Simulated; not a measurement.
**SiSe2 (model structure): converging an optical spectrum**

Numerical settings are varied one series at a time, to find where the response of SiSe2 (model structure) stops changing and what that costs.

Method: DFT, PBE, plane-wave PAW, default files, scalar-relativistic, independent-particle optical response without local fields.

**1. Set-up**

The cell holds 3 atoms: 2 Se and 1 Si. Its edges and angles: a = 3.558 Å, b = 3.558 Å, c = 29.505 Å, α = 90.0°, β = 90.0°, γ = 120.0°. All Sn replaced by Si in a single layer of SnSe2. Vacuum lies along c. The height across the vacuum is the one that the program set for its solve, not the one typed.

**2. Relaxation**

The structure was built or cut out here, so it is relaxed before any spectrum is computed.

input.yaml reads:

```yaml
crystal:
  lattice:
    - [3.55760369, 0.0, 0.0]
    - [-1.77880185, 3.08097517, 0.0]
    - [0.0, 0.0, 19.055728]
  atoms:
    - { symbol: Se, position: [0.33333333, 0.66666667, 0.42515242] }
    - { symbol: Se, position: [0.66666667, 0.33333333, 0.57484758] }
    - { symbol: Si, position: [0.0, 0.0, 0.5] }
  periodic: [true, true, false]
kpoints:
  mp_grid: { grid: [7, 7, 1] }
scf:
  occupations: { method: fermi_dirac, width: 0.05 }
hamiltonian:
  xc: pbe
  pseudopotentials: { kind: paw }
output:
  forces: true
  stress: true
relax:
  f_tol: 0.02
  max_steps: 50
  cell: {}
```

On the command line:

```console
$ dft run input.yaml --threads 4 --pin off --max-ram 8192MiB --backend cpu --events-out ev --progress --plain --runs-dir out
```

Numbers of over 12 decimals in the logs are rounded to 6 here.

The program printed:

```text
[...]
F+E_penalty+E_count = -11574.95583936 eV   max|allowed force component| = 3.747e-4 eV/Å   (the final SCF, on the basis selected at the relaxed cell)
  cell:  # Å, volume = 314.7560 Å³
    - [3.509726, 2.8479016119903392e-9, 0]
    - [-1.754863, 3.039511, 0]
    - [0, 0, 29.505101]
  atoms:
    - { symbol: Se, position: [0.333333, 0.666667, 0.274273] }
    - { symbol: Se, position: [0.666667, 0.333333, 0.371573] }
    - { symbol: Si, position: [0, 0, 0.322923] }
[key lines of the parts left out:]
SCF converged after 6 iterations
Free energy (F): -11574.955839 eV
Fermi energy:    -5.350680 eV
P = ½ c Tr σ = -0.0004 N/m
```

Elapsed: 5.2 s, on 4 threads of Arm Neoverse V2, shared host; peak memory 0.57 GiB.

The relaxation ends with a largest force component of 3.8e-4 eV/Å.

**3. Ground state and bands**

The self-consistent density comes first; it also tells whether there is a gap, which decides the occupations and the need for a Drude term.

input.yaml reads:

```yaml
crystal:
  lattice:
    - [3.5097255449, 2.8e-09, 0.0]
    - [-1.7548627749, 3.0395114808, 0.0]
    - [0.0, 0.0, 17.87]
  atoms:
    - { symbol: Se, position: [0.3333333333, 0.6666666667, 0.4196739666] }
    - { symbol: Se, position: [0.6666666667, 0.3333333333, 0.5803260334] }
    - { symbol: Si, position: [0.0, 0.0, 0.5] }
kpoints:
  mp_grid: { grid: [7, 7, 1] }
  band_path:
    path:
      - [0.0, 0.0, 0.0]
      - [0.5, 0.0, 0.0]
      - [0.33333333, 0.33333333, 0.0]
      - [0.0, 0.0, 0.0]
    npoints: 16
scf:
  occupations: { method: fermi_dirac, width: 0.05 }
  n_extra_bands: 7
hamiltonian:
  xc: pbe
  pseudopotentials: { kind: paw }
output:
  forces: true
  stress: true
  populations: true
  write_bands: true
```

The program printed:

```text
[...]
Crystal: 3 atoms, lattice volume = 190.634 Å³
Basis set: ecut = 420 eV, 3725 PW (Γ), exchange–correlation on 48×48×240 points (8 copies of the dense FFT grid, shifted against one another)
Bands: 25, of which v1, the nominal top of the filled ones, is band 18 counted from 1 (17 counted from 0)
[...]
k-points: 8 of 49
[...]
SCF 1 converged in 7 iterations: F = -11574.955840 eV  dr2 = 2.01e-8
[...]
SCF converged after 7 iterations
Free energy (F): -11574.955840 eV
[...]
Fermi energy:    -0.732775 eV
[...]
```

It took 1.5 s on 4 threads; peak memory 0.46 GiB; 5.3 s of CPU time.

There is a gap, 0.48 eV on the path, so no carriers' term is needed.

**4. Spectrum**

With the density converged, the vertical transitions are summed over the zone.

input.yaml, the sections that differ from step 3:

```yaml
kpoints:
  mp_grid: { grid: [7, 7, 1] }
scf:
  occupations: { method: fixed }
output:
  optics:
    e_range: [0, 15]
    de: 0.05
    sigma: 0.15
    nscf_kmesh: { grid: [18, 18, 1] }
    bands: { spectra_wanted_up_to: 15 }
# crystal, hamiltonian: as in step 3
```

The program printed:

```text
[...]
Crystal: 3 atoms, lattice volume = 190.634 Å³
Basis set: ecut = 420 eV, 3725 PW (Γ)
Bands: 22, of which v1, the nominal top of the filled ones, is band 18 counted from 1 (17 counted from 0)
[...]
k-points: 8 of 49
[...]
SCF 1 converged in 11 iterations: F = -11574.955826 eV  dr2 = 2.56e-13
[...]
SCF converged after 11 iterations
Free energy (F): -11574.955826 eV
[...]
Fermi energy:    -1.038966 eV
[...]
(head of the table of spectra)
# eps_inf(xx yy zz) = 4.641367 4.641367 3.131615
# eps_inf_bands = all
# eps_inf_summed_bands(xx yy zz) = 4.628314 4.628314 3.118344
# eps_inf_completed(xx yy zz) = 4.641367 4.641367 3.131615
# k_sum = mesh_cells
# eps2_relative_error = 0.0010
# eps_inf_relative_error = 0.0038
# f_sum_n_eff(xx yy zz) = 15.643577 15.643577 15.609175 of n_electrons = 36.000000
# f_sum_n_eff_momentum_only(xx yy zz) = 16.414865 16.414865 16.283132
# n_bands = 59
# n_bands_set_by = photon_energy
# valid_up_to_ev = 20.946218
# evaluated_top_ev = 70.700000
# all_electron_strengths = true
# band_completion = completed
# lanczos_steps = 7
# wanted_up_to_ev = 15.000000
# change_inside_cells = 0.0002 (estimated)
```

It took 18 s on 4 threads; peak memory 1.1 GiB; 68 s of CPU time.

The absorbance of the free sheet, E ∥ x or y has structure finer than the step of the table below, so its rows give means over 0.5 eV, whole bins alone (the curve runs from 0 to 15 eV). Peaks (eV: height): 4.05: 22.5, 4.90: 24.9, 7.75: 12.4.

Absorbance of the free sheet, E ∥ x or y against photon energy; means over each step:

| photon energy (eV) | absorbance of the free sheet, E ∥ x or y (%) |
| --- | --- |
| 0.5 | 0 |
| 1.0 | 0.0770 |
| 1.5 | 0.704 |
| 2.0 | 1.58 |
| 2.5 | 2.56 |
| 3.0 | 5.86 |
| 3.5 | 13.2 |
| 4.0 | 20.8 |
| 4.5 | 16.6 |
| 5.0 | 22.6 |
| 5.5 | 18.5 |
| 6.0 | 18.9 |
| 6.5 | 16.3 |
| 7.0 | 11.9 |
| 7.5 | 10.3 |
| 8.0 | 10.8 |
| 8.5 | 9.60 |
| 9.0 | 8.56 |
| 9.5 | 6.63 |
| 10.0 | 4.68 |
| 10.5 | 3.90 |
| 11.0 | 4.51 |
| 11.5 | 4.71 |
| 12.0 | 4.74 |
| 12.5 | 4.22 |
| 13.0 | 3.76 |
| 13.5 | 3.79 |
| 14.0 | 3.91 |
| 14.5 | 3.15 |

**5. K-mesh of the sum at mesh points**

A plain sum over mesh points converges slowly, because sharp features of the joint density of states are sampled at few places.

Changes to input.yaml since step 4:

```diff
@@ -21,3 +21,4 @@
     sigma: 0.15
-    nscf_kmesh: { grid: [18, 18, 1] }
+    nscf_kmesh: { grid: [7, 7, 1] }
+    kdotp_interpolation: "off"
     bands: { spectra_wanted_up_to: 15 }
```

The other runs of the series differ from it in this setting alone.

| k-mesh of the sum at mesh points | static polarisability along x (Å) | against the last (%) | curve against the last (%) | time | memory (GiB) |
| --- | --- | --- | --- | --- | --- |
| 7×7×1 | 5.796 | +11.93 | 43.8 | 3 s | 0.43 |
| 10×10×1 | 5.349 | +3.29 | 23.2 | 4.2 s | 0.49 |
| 13×13×1 | 5.232 | +1.04 | 19.2 | 5.8 s | 0.54 |
| 18×18×1 | 5.187 | +0.16 | 12.0 | 8.9 s | 0.7 |
| 23×23×1 | 5.18 | +0.02 | 9.9 | 12 s | 0.9 |
| 32×32×1 | 5.178 | +0.00 | 0.0 | 21 s | 1.4 |

The curve's departure is the area between Im ε of a run and of the last, over the area under the last, as far as both reach. Times are for 4 threads of Arm Neoverse V2, shared host.

The absorbance of the free sheet has structure finer than the step of the table below, so its rows give means over 0.5 eV, whole bins alone (the curve runs from 0 to 15 eV). Peaks (eV: height): 7×7×1 3.45: 22.8, 3.95: 33.1, 4.80: 34.2, 5.50: 19.9, 6.35: 22.6, 7.05: 21.5, 8.50: 15.2; 18×18×1 3.90: 22.9, 5.20: 25.5, 5.90: 22.2, 6.65: 19.4, 7.60: 12.6; 32×32×1 4.00: 23.9, 4.95: 25.0, 5.75: 20.1, 7.75: 12.2.

The runs together. The absorbance of the free sheet by photon energy; means over each step:

| photon energy (eV) | 7×7×1 (%) | 18×18×1 (%) | 32×32×1 (%) |
| --- | --- | --- | --- |
| 0.5 | 0 | 0 | 0 |
| 1.0 | 0.393 | 0.0943 | 0.0775 |
| 1.5 | 0.778 | 0.701 | 0.706 |
| 2.0 | 1.88 | 1.59 | 1.57 |
| 2.5 | 4.13 | 2.79 | 2.58 |
| 3.0 | 5.84 | 5.56 | 5.83 |
| 3.5 | 15.8 | 12.8 | 13.2 |
| 4.0 | 23.2 | 20.9 | 20.7 |
| 4.5 | 15.2 | 16.9 | 16.8 |
| 5.0 | 18.7 | 23.1 | 22.4 |
| 5.5 | 15.1 | 17.1 | 18.6 |
| 6.0 | 16.6 | 19.3 | 18.9 |
| 6.5 | 15.8 | 17.0 | 16.1 |
| 7.0 | 17.7 | 10.8 | 11.9 |
| 7.5 | 9.87 | 11.0 | 10.4 |
| 8.0 | 7.93 | 10.6 | 10.8 |
| 8.5 | 12.3 | 9.74 | 9.62 |
| 9.0 | 7.69 | 8.43 | 8.52 |
| 9.5 | 6.02 | 6.68 | 6.61 |
| 10.0 | 4.82 | 4.88 | 4.70 |
| 10.5 | 3.41 | 3.61 | 3.88 |
| 11.0 | 5.04 | 4.52 | 4.57 |
| 11.5 | 5.02 | 4.76 | 4.75 |
| 12.0 | 3.61 | 4.82 | 4.72 |
| 12.5 | 4.56 | 4.03 | 4.18 |
| 13.0 | 3.73 | 3.82 | 3.74 |
| 13.5 | 3.59 | 3.81 | 3.82 |
| 14.0 | 3.96 | 3.82 | 3.93 |
| 14.5 | 3.16 | 3.37 | 3.13 |

From 18×18×1 on, the result stays within 1 % of the last run, at 42 % of its time. The curve still moves by 10 % between the last two runs.

**6. K-mesh with k·p interpolation**

Interpolation inside the mesh's cells should converge on much coarser meshes.

Changes to input.yaml since step 5:

```diff
@@ -21,4 +21,3 @@
     sigma: 0.15
-    nscf_kmesh: { grid: [7, 7, 1] }
-    kdotp_interpolation: "off"
+    nscf_kmesh: { grid: [9, 9, 1] }
     bands: { spectra_wanted_up_to: 15 }
```

The other runs of the series differ from it in this setting alone.

| k-mesh with k·p interpolation | static polarisability along x (Å) | against the last (%) | main peak (eV) | curve against the last (%) | time | memory (GiB) |
| --- | --- | --- | --- | --- | --- | --- |
| 9×9×1 | 5.178 | -0.02 | 4.92 | 0.1 | 8.6 s | 0.85 |
| 15×15×1 | 5.178 | -0.00 | 4.92 | 0.2 | 14 s | 1.1 |
| 18×18×1 | 5.178 | -0.00 | 4.92 | 0.1 | 18 s | 1.1 |
| 27×27×1 | 5.178 | +0.00 | 4.92 | 0.0 | 25 s | 1.3 |

Times are for 4 threads of Arm Neoverse V2, shared host.

The absorbance of the free sheet has structure finer than the step of the table below, so its rows give means over 0.5 eV, whole bins alone (the curve runs from 0 to 15 eV). Peaks (eV: height): 9×9×1 = 18×18×1 4.05: 22.5, 4.90: 24.9, 7.75: 12.4; 27×27×1 4.05: 22.5, 4.90: 24.9, 7.75: 12.4.

The runs together. The absorbance of the free sheet by photon energy; means over each step:

| photon energy (eV) | 9×9×1 = 18×18×1 (%) | 27×27×1 (%) |
| --- | --- | --- |
| 0.5 | 0 | 0 |
| 1.0 | 0.0769 | 0.0773 |
| 1.5 | 0.704 | 0.705 |
| 2.0 | 1.58 | 1.58 |
| 2.5 | 2.55 | 2.56 |
| 3.0 | 5.85 | 5.86 |
| 3.5 | 13.2 | 13.2 |
| 4.0 | 20.8 | 20.8 |
| 4.5 | 16.6 | 16.6 |
| 5.0 | 22.6 | 22.6 |
| 5.5 | 18.6 | 18.6 |
| 6.0 | 18.9 | 18.9 |
| 6.5 | 16.3 | 16.3 |
| 7.0 | 11.9 | 11.9 |
| 7.5 | 10.3 | 10.3 |
| 8.0 | 10.8 | 10.8 |
| 8.5 | 9.60 | 9.60 |
| 9.0 | 8.56 | 8.56 |
| 9.5 | 6.63 | 6.64 |
| 10.0 | 4.68 | 4.68 |
| 10.5 | 3.90 | 3.91 |
| 11.0 | 4.51 | 4.51 |
| 11.5 | 4.71 | 4.71 |
| 12.0 | 4.74 | 4.75 |
| 12.5 | 4.22 | 4.22 |
| 13.0 | 3.76 | 3.76 |
| 13.5 | 3.79 | 3.79 |
| 14.0 | 3.91 | 3.92 |
| 14.5 | 3.15 | 3.14 |

Even the cheapest run, 9×9×1, lies within 1 % of the last. The whole curve is within 5 % from 9×9×1 on.

**7. Number of bands**

Each empty band adds transitions at higher energy and a little to the static response.

Changes to input.yaml since step 6:

```diff
@@ -21,3 +21,3 @@
     sigma: 0.15
-    nscf_kmesh: { grid: [9, 9, 1] }
-    bands: { spectra_wanted_up_to: 15 }
+    nscf_kmesh: { grid: [18, 18, 1] }
+    bands: { spectra_wanted_up_to: 6 }
```

The other runs of the series differ from it in this setting alone.

| number of bands | polarisability from the summed bands alone (angstrom) | against the last (%) | main peak (eV) | time | memory (GiB) |
| --- | --- | --- | --- | --- | --- |
| 29 bands | 5.054 | -2.25 | 4.92 | 12 s | 0.78 |
| 40 bands | 5.14 | -0.58 | 4.92 | 15 s | 0.95 |
| 59 bands | 5.16 | -0.20 | 4.92 | 18 s | 1.1 |
| 106 bands | 5.167 | -0.06 | 4.92 | 25 s | 1.2 |
| 187 bands | 5.17 | +0.00 | 4.92 | 47 s | 1.8 |

Times are for 4 threads of Arm Neoverse V2, shared host.

The runs together. The absorbance of the free sheet, 29 bands = 59 bands = 187 bands by photon energy; read off at these points:

| photon energy (eV) | absorbance of the free sheet, 29 bands = 59 bands = 187 bands (%) |
| --- | --- |
| 0.80 | 1.9e-4 |
| 1.00 | 0.0253 |
| 1.20 | 0.244 |
| 1.40 | 0.530 |
| 1.60 | 0.829 |
| 1.80 | 1.37 |
| 2.00 | 1.63 |
| 2.20 | 1.68 |
| 2.40 | 1.83 |
| 2.60 | 3.04 |
| 2.80 | 4.75 |
| 3.00 | 6.60 |
| 3.20 | 5.76 |
| 3.40 | 11.3 |
| 3.60 | 15.8 |
| 3.80 | 18.9 |
| 4.00 | 22.5 |
| 4.05 | 22.6 |
| 4.20 | 19.6 |
| 4.40 | 15.1 |
| 4.60 | 16.7 |
| 4.80 | 22.1 |
| 4.90 | 24.9 |
| 5.00 | 24.1 |
| 5.20 | 20.3 |
| 5.40 | 18.6 |
| 5.60 | 18.2 |
| 5.80 | 18.9 |
| 6.00 | 19.8 |

From 40 bands on, the result stays within 1 % of the last run, at 32 % of its time. With the program's estimate for the higher bands added, the runs give 5.178 to 5.179, so the estimate removes most of this error.

**8. Basis size**

The basis has to describe filled and empty states alike.

Changes to input.yaml since step 7:

```diff
@@ -16,2 +16,4 @@
   pseudopotentials: { kind: paw }
+basis:
+  ecutwfc: 230.0
 output:
@@ -22,2 +24,2 @@
     nscf_kmesh: { grid: [18, 18, 1] }
-    bands: { spectra_wanted_up_to: 6 }
+    bands: { spectra_wanted_up_to: 15 }
```

The other runs of the series differ from it in this setting alone.

| basis size | static polarisability along x (Å) | against the last (%) | main peak (eV) | curve against the last (%) | time | memory (GiB) |
| --- | --- | --- | --- | --- | --- | --- |
| 230 eV | 5.16 | -0.36 | 4.98 | 4.4 | 9.2 s | 0.74 |
| 290 eV | 5.177 | -0.03 | 4.94 | 0.9 | 12 s | 0.83 |
| 360 eV | 5.179 | +0.00 | 4.92 | 0.1 | 15 s | 0.96 |
| 420 eV | 5.178 | -0.01 | 4.92 | 0.0 | 18 s | 1.1 |
| 520 eV | 5.178 | -0.00 | 4.92 | 0.1 | 24 s | 1.2 |
| 670 eV | 5.179 | +0.00 | 4.92 | 0.0 | 35 s | 1.5 |

Times are for 4 threads of Arm Neoverse V2, shared host.

Even the cheapest run, 230 eV, lies within 1 % of the last. The whole curve is within 5 % from 230 eV on.

**9. K-mesh of the static perturbation run**

This series holds local fields and the functional's kernel, unlike the sums above. Perturbation theory needs no empty bands, but the field response converges with the mesh more slowly than the energy.

input.yaml reads:

```yaml
crystal:
  lattice:
    - [3.5097255449, 2.8e-09, 0.0]
    - [-1.7548627749, 3.0395114808, 0.0]
    - [0.0, 0.0, 17.87]
  atoms:
    - { symbol: Se, position: [0.3333333333, 0.6666666667, 0.4196739666] }
    - { symbol: Se, position: [0.6666666667, 0.3333333333, 0.5803260334] }
    - { symbol: Si, position: [0.0, 0.0, 0.5] }
  periodic: [true, true, false]
kpoints:
  mp_grid: { grid: [5, 5, 1] }
scf:
  occupations: { method: fixed }
hamiltonian:
  xc: pbe
  pseudopotentials: { kind: paw }
dielectric:
  field_mesh: kpoints
```

The other runs of the series differ from it in this setting alone.

| k-mesh of the static perturbation run | static polarisability along x (Å) | against the last (%) | time | memory (GiB) |
| --- | --- | --- | --- | --- |
| 5×5×1 | 4.065 | -14.77 | 8 s | 0.71 |
| 7×7×1 | 4.48 | -6.07 | 12 s | 0.85 |
| 9×9×1 | 4.662 | -2.25 | 18 s | 1 |
| 12×12×1 | 4.769 | +0.00 | 29 s | 1.4 |

Times are for 4 threads of Arm Neoverse V2, shared host.

The last two runs still differ by 2.2 %, so the k-mesh of the static perturbation run isn't converged to 1 % within this series.

**10. Outcome**

* k-mesh of the sum at mesh points: 18×18×1 (5.187 Å, 8.9 s)
* k-mesh with k·p interpolation: 9×9×1 (5.178 Å, 8.6 s)
* number of bands: 40 bands (5.140 angstrom, 15 s)
* basis size: 230 eV (5.160 Å, 9.2 s)
* k-mesh of the static perturbation run: not converged (4.769 Å, 29 s)

Settings that hold the static response within 1 %: k-mesh of the sum at mesh points: 18×18×1; number of bands (summed bands alone): 40 bands; basis size: 230 eV; k-mesh with k·p interpolation: 9×9×1. Not converged here: k-mesh of the static perturbation run. The static response is most sensitive to the k-mesh of the static perturbation run, where the cheapest run is off by 14.8 %. For the whole curve within 5 %: k-mesh with k·p interpolation: 9×9×1; basis size: 230 eV. Converging each setting alone doesn't prove that they hold together. Convergence concerns the numerics only. In the base spectrum excitons and phonon-assisted transitions are missing, and so are local fields; PBE gaps are as a rule too small, which pulls the onset down and the polarisability up. In the base run ε includes the program's bounded estimate of what the bands above those summed add. In the base run the cell is 17.9 Å high, and the in-plane polarisability is (ε − 1) times that height over 4π; a run in another cell uses its own height.

[Logs are printed without paths, hosts, clocks, repeated set-up lines and the standing remarks that a program may print on its own settings, such as how far it seeks lower states.]

[Hosts, paths, dates, database ids (printed as entryN), source tags and the programs' standing remarks are cut or masked in the printed files.]
